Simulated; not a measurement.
# MgO (Periclase, Fm-3m): in-plane stress against strain, fitted and tested on a withheld row

The database entry behind the starting cell differs from later determinations by our own check (about 0.1 % long), so it need not match the best structure at ambient conditions.

System: MgO (Periclase, Fm-3m), 1 O and 1 Mg in the cell. From the study “MgO (Periclase, Fm-3m): modes against biaxial strain in the (111) plane”.

Method: DFT PBEsol, scalar-relativistic, plane waves, PAW; PAW set soft_1. Settings shared by all rows: cutoff 420 eV. The PAW files were made for PBE; the program adapts parts of them to the functional of the run, but their partial waves stay those of PBE, an approximation that was not tested in this session. Only the zone centre was solved, so an instability at another wavevector cannot show here.

Stress is positive in compression; energies are extrapolated to zero smearing, and E0 is that at rest; the axis is the normal of the plane; the edges not held and the atoms are relaxed in each cell.

Computed values, one withheld:

| strain (%) | in-plane stress (GPa) |
| --- | --- |
| -4 | 18.43 |
| -3 | 13.25 |
| -2 | 8.47 |
| -1 | 4.06 |
| 0 | -0.01 |
| 1 | -3.74 |
| 2 | -7.18 |
| 3 | -10.33 |
| 4 | ? |

Q: Choose a law, fit it, and give the withheld in-plane stress (strain = 4 %).

**Law.** Hooke's law makes the stress proportional to the strain at first, and higher-order elasticity bends the line, so a cubic is fitted; stress is positive in compression. In symbols, σ = c0 + c1 x + c2 x² + c3 x³, x in %, with in-plane stress in GPa.

**Fit.** Least squares on 8 rows gives c0 = -0.0061039, c1 = -3.8966, c2 = 0.16299 and c3 = -0.0037626.

| strain (%) | computed | fit | computed − fit |
| --- | --- | --- | --- |
| -4 | 18.43 | 18.429 | 0.001 |
| -3 | 13.25 | 13.252 | -0.002 |
| -2 | 8.47 | 8.469 | 0.001 |
| -1 | 4.06 | 4.057 | 0.003 |
| 0 | -0.01 | -0.006 | -0.004 |
| 1 | -3.74 | -3.743 | 0.003 |
| 2 | -7.18 | -7.177 | -0.003 |
| 3 | -10.33 | -10.331 | 0.001 |

The slope at zero strain gives a biaxial modulus of −100 c1 = 390 GPa in the (111) plane.

**Prediction.** At strain = 4 % the law predicts -13.225 GPa. The computed value is -13.22 GPa, within one unit of its last digit of the prediction. The row lies beyond the fitted rows, so this is an extrapolation. The miss is of the size of the rounding of the printed values.

Wall times in the study that this comes from, which may hold more runs than are used here (PBEsol, MgO, 2 atoms, cutoff 420 eV), all on 4 threads of Arm Neoverse V1, shared host:

| run | k-mesh | runs | wall time |
| --- | --- | --- | --- |
| cell relaxation | 10×10×10 | 1 | 1.4 s |
| cell relaxation | 12×12×12 | 9 | 0.98 to 5 s each |
| DFPT phonons | 12×12×12 | 9 | 4.6 to 12 s each |

[Hosts, paths, dates, database ids (printed as entryN), source tags and the programs' standing remarks are cut or masked in the printed files.]
